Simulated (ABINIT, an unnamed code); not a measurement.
# Cs (Im-3m): phonons and their coupling to the electrons, part 5 of 5

Wanted: the coupling constant λ of Cs (Im-3m) at ambient pressure.

ABINIT 10.8.3; DFT PBE, scalar-relativistic, plane waves, PseudoDojo norm-conserving pseudopotentials.

So far, electron-phonon coupling constant: step 9 (coupling on the Fermi surface) 0.150; step 10 (integration Gaussian, broadening 0.005 Ha) 0.256; step 11 (integration Gaussian, broadening 0.01 Ha) 0.206. Also logarithmic mean frequency weighted by the coupling (K): step 9 27.8; step 10 15.8; step 11 16.6.

### Step 13. A second program

A second program on the same cell, potentials, cutoff and meshes tests the implementation of the phonon response, not its convergence.

This step: DFT PBE, scalar-relativistic, plane waves, PseudoDojo norm-conserving pseudopotentials (unnamed code).

input.yaml

```yaml
crystal:
  lattice:
    - [-3.0783098741, 3.0783098741, 3.0783098741]
    - [3.0783098741, -3.0783098741, 3.0783098741]
    - [3.0783098741, 3.0783098741, -3.0783098741]
  atoms:
    - { symbol: Cs, position: [0.0, 0.0, 0.0] }
kpoints:
  mp_grid: { grid: [8, 8, 8] }
hamiltonian:
  xc: pbe
  pseudopotentials: { kind: nc, accuracy: standard }
scf:
  occupations: { method: gaussian, width: 0.27211 }
output:
  eigenvalues: true
basis:
  ecutwfc: 517.016
phonons:
  method: dfpt
  qmesh: [4, 4, 4]
  temperatures: { t_max: 1000, t_step: 50 }
  qpath:
    path:
      - [[0.0, 0.0, 0.0], [0.5, -0.5, 0.5], [0.0, 0.0, 0.5], [0.0, 0.0, 0.0], [0.25, 0.25, 0.25], [0.5, -0.5, 0.5]]
      - [[0.25, 0.25, 0.25], [0.0, 0.0, 0.5]]
    npoints: 10
  electrical_resistivity: { temperatures: [77, 300], mesh: [16, 16, 16] }
```

Command:

```console
$ dft run input.yaml --threads 4 --pin off --max-ram 8192MiB --backend cpu --events-out ev --progress --plain --runs-dir out
```

Numbers of over 12 decimals in the logs are rounded to 6 here.

Log:

```text
Warning: basis.ecutwfc = 517.016 eV is below the records' recommended 680.284656 eV, and the density's cutoff is lower with it unless basis.ecutrho_ratio is high enough to keep the records' density cutoff: compare with a run at a higher cutoff
Engine: dft, x86_64-unknown-linux-gnu
Pseudopotentials: kind: nc
Pseudopotential: Cs, nc, valence charge 9, recommended cutoff 680.284656 eV (normal), Cs.nc.paw (PseudoDojo's, or run here from an input of PseudoDojo's; its table is named by hamiltonian.pseudopotentials.accuracy)
Functional definition: PBE
  parameter kappa = 0.804
  parameter beta = 0.066725
  exchange = pbe_x(kappa = kappa, mu = beta*pi^2/3)
  correlation = pbe_c(beta = beta)
Crystal: 1 atoms, lattice volume = 116.680 Å³
Basis set: ecut = 517.016 eV, 3103 PW (Γ), exchange–correlation on 80×80×80 points (8 copies of the dense FFT grid, shifted against one another)
Bands: 9, of which v1, the nominal top of the filled ones, is band 5 counted from 1 (4 counted from 0)
Symmetry: 48 space group operations
k-points: 29 of 512
Non-local potential: Cs, projectors of the file, l = 0: 2, l = 1: 2, l = 2: 2, l = 3: 2
Initial density: superposition of atomic densities (chi_scale 0.1, normalization cell)
Initial wavefunctions: pseudopotential atomic-orbital guess
Functional: x = pbe(κ = 0.804, μ = 0.219515), c = pbe(β = 0.066725)
SCF iter   1: F=—  HF=-636.134867 eV  |F-HF|=—  |Δ(HF+E_count)|=         —  Δρ=2.13e-3  dr2=1.87e-2  ethr=3.10e-3  ⟨swp⟩=6.0  Hψ=2183  notcnv=0
preconditioner: auto → Kerker (q_TF=auto, 1.780 Å⁻¹)  [metal: Δε(μ)=0.108 eV  Ē_g=2.718 eV  σ=0.272 eV  W_gap=0.22  n_scr=12 (ndim 8)  ℏωp=3.4 eV  f_vac=0.000  D(μ)=1.29/eV (n_scr^D=0)]
SCF iter   2: F=—  HF=-636.132091 eV  |F-HF|=—  |Δ(HF+E_count)|=   2.78e-3  Δρ=1.40e-3  dr2=9.42e-3  ethr=2.08e-4  ⟨swp⟩=1.0  Hψ=494  notcnv=0
SCF iter   3: F=—  HF=-636.130430 eV  |F-HF|=—  |Δ(HF+E_count)|=   1.66e-3  Δρ=5.61e-4  dr2=7.25e-4  ethr=1.05e-4  ⟨swp⟩=2.3  Hψ=367  notcnv=0
SCF iter   4: F=—  HF=-636.130697 eV  |F-HF|=—  |Δ(HF+E_count)|=   2.67e-4  Δρ=2.89e-4  dr2=6.18e-5  ethr=8.05e-6  ⟨swp⟩=2.5  Hψ=390  notcnv=0
SCF iter   5: F=—  HF=-636.130687 eV  |F-HF|=—  |Δ(HF+E_count)|=   1.02e-5  Δρ=3.48e-5  dr2=1.47e-6  ethr=6.87e-7  ⟨swp⟩=2.1  Hψ=399  notcnv=0
SCF iter   6: F=—  HF=-636.130688 eV  |F-HF|=—  |Δ(HF+E_count)|=   8.49e-7  Δρ=6.42e-6  dr2=8.12e-8  ethr=1.63e-8  ⟨swp⟩=2.2  Hψ=315  notcnv=0
SCF iter   7: F=—  HF=-636.130688 eV  |F-HF|=—  |Δ(HF+E_count)|=   1.91e-7  Δρ=1.12e-6  dr2=1.29e-9  ethr=9.03e-10  ⟨swp⟩=2.4  Hψ=384  notcnv=0
SCF iter   8: F=—  HF=-636.130688 eV  |F-HF|=—  |Δ(HF+E_count)|=   3.84e-9  Δρ=1.57e-7  dr2=2.29e-11  ethr=1.43e-11  ⟨swp⟩=2.0  Hψ=399  notcnv=0
[...]
ASR residual per site (eV/Å²): 2.58e-5
  Γ frequencies (cm⁻¹): 0.00 0.00 0.00
--- Phonons (arbitrary-q DFPT): 8 irreducible q on the 4×4×4 mesh ---
  q = [0.0000, 0.0000, 0.0000] (star 1, of the zone-centre solve; hermiticity 9.16e-25, symmetrization 1.05e-15): -0.00 -0.00 -0.00
  q = [0.0000, 0.0000, 0.2500] (star 12, 2 solved perturbations in 452 linear systems a pass and spin channel, the states on 288 of 512 k-point pairs; hermiticity 8.90e-9, symmetrization 3.49e-9, the responses' own estimated error 1.1e-7 eV/Å²): 5.09 15.31 24.17
  q = [0.0000, 0.0000, -0.5000] (star 6, 2 solved perturbations in 245 linear systems a pass and spin channel, the states on 150 of 512 k-point pairs; hermiticity 6.03e-9, symmetrization 2.12e-9, the responses' own estimated error 1.3e-7 eV/Å²): 7.04 21.75 35.14
  q = [0.0000, 0.2500, 0.2500] (star 24, 2 solved perturbations in 800 linear systems a pass and spin channel, the states on 512 of 512 k-point pairs; hermiticity 4.23e-9, symmetrization 7.08e-13, the responses' own estimated error 8.9e-8 eV/Å²): 13.27 24.32 31.99
  q = [0.2500, 0.2500, 0.2500] (star 2, 1 solved perturbation on 87 of 512 k-point pairs; hermiticity 8.70e-10, symmetrization 4.35e-10, the responses' own estimated error 8.0e-8 eV/Å²): 26.11 26.11 26.11
  q = [0.2500, 0.2500, -0.2500] (star 6, 2 solved perturbations in 264 linear systems a pass and spin channel, the states on 164 of 512 k-point pairs; hermiticity 2.33e-8, symmetrization 2.00e-8, the responses' own estimated error 2.2e-7 eV/Å²): 22.29 22.29 24.30
  q = [0.2500, -0.5000, -0.5000] (star 12, 2 solved perturbations in 452 linear systems a pass and spin channel, the states on 288 of 512 k-point pairs; hermiticity 2.60e-9, symmetrization 2.84e-9, the responses' own estimated error 9.7e-8 eV/Å²): 22.54 27.67 33.76
  q = [-0.5000, -0.5000, -0.5000] (star 1, 1 solved perturbation on 59 of 512 k-point pairs; hermiticity 8.02e-10, symmetrization 4.01e-10, the responses' own estimated error 1.0e-7 eV/Å²): 32.70 32.70 32.70
  sum rule: each row above includes the acoustic sum rule's correction from the zone centre's row sums; it moved no ω² by more than (0.23 cm⁻¹)²
  mesh force constants: q→R imaginary residual 0.00e0; ASR residual 2.583e-5 → 0.000e0 eV/Å²; symmetrization residual 2.776e-16 eV/Å²
  interpolated dispersion: 62 rows × 3 modes
  density of states and harmonic sums: on the 16×16×16 q-mesh, interpolated from the force constants of a 4×4×4 supercell (no non-analytic term)
  largest difference from the sums on the solved wave vectors: F 1.22e-2 eV, S 1.62e-5 and C_V 3.98e-6 eV/K
  zero-point energy: 0.004167 eV/cell   skipped modes (ω ≤ 0): 3   left out of the sums: 2.44e-4 of the cell's modes: C_V's classical limit lies that fraction below 3 k_B per atom; for a crystal, a wire or a layer, F and S can be off by more, and a phonons.interpolated_qmesh denser along its periods is the remedy for the sampling
Error: memory limit exceeded: the `electron-phonon scattering` phase needs 19.77 GiB against the run's memory maximum of 8.00 GiB; largest carriers: states on the mesh 12.40 GiB, interpolated states of the phonon self-energy 6.53 GiB, unmodelled-tail allowance 0.36 GiB, states that the phonons couple 0.22 GiB, wavevectors in flight 0.16 GiB; what the electron–hole pairs' fine mesh holds in its smallest blocks grows w [...]
The harmonic force constants that this run solved are whole in <dir>
[key lines of the parts left out:]
SCF converged after 9 iterations
Free energy (F): -636.130688 eV
Fermi energy:    2.176646 eV
```

Wall time 2 min (4 threads of Intel Xeon at 2.70GHz, shared host); peak memory 4 GiB.

The run ended with an error: “memory limit exceeded: the `electron-phonon scattering` phase needs 19.77 GiB against the run's memory maximum of 8.00 GiB; largest carriers: states on the mesh 12.40 GiB, interpolated states of the phonon self-energy 6.53 GiB, un”.

### Step 14. Summary of results

```json
{"space group after relaxation": "Im-3m", "volume per atom": "116.7 Å³", "q mesh": "4×4×4", "lowest mode on the q mesh (acoustic ones at the zone centre apart)": "5.47 cm⁻¹", "zero-point energy per atom": "4.13 meV", "heat capacity at 300 K": "24.9 J/(mol atoms K)", "vibrational entropy at 300 K": "82.9 J/(mol atoms K)", "electron-phonon coupling constant": "0.150", "logarithmic mean frequency weighted by the coupling": "27.8 K", "density of states at the Fermi level": "1.37 states/eV/cell", "imaginary modes on the q mesh": "none"}
```

What this shows: These meshes don't fix the electron-phonon coupling of Cs (Im-3m): λ on the q mesh runs from 0.15 to 0.26 with the way of summing, weak coupling throughout. Cs (Im-3m) is dynamically stable on the 4×4×4 mesh; its spectrum reaches 35 cm⁻¹. These are harmonic frequencies at zero temperature: anharmonic shifts and linewidths and thermal expansion are left out. Spin-orbit coupling is left out, which can matter for the heavy elements here. In a metal the frequencies hang on the k mesh and the smearing, most of all near Kohn anomalies. The unnamed code warns that the cutoff lies 24 % under the one recommended for these files.

[Host names and launcher messages were left out of these logs when they were recorded.]

[Logs are printed without paths, hosts, clocks, repeated set-up lines and the standing remarks that a program may print on its own settings, such as how far it seeks lower states.]

[Hosts, paths, dates, database ids (printed as entryN), source tags and the programs' standing remarks are cut or masked in the printed files.]
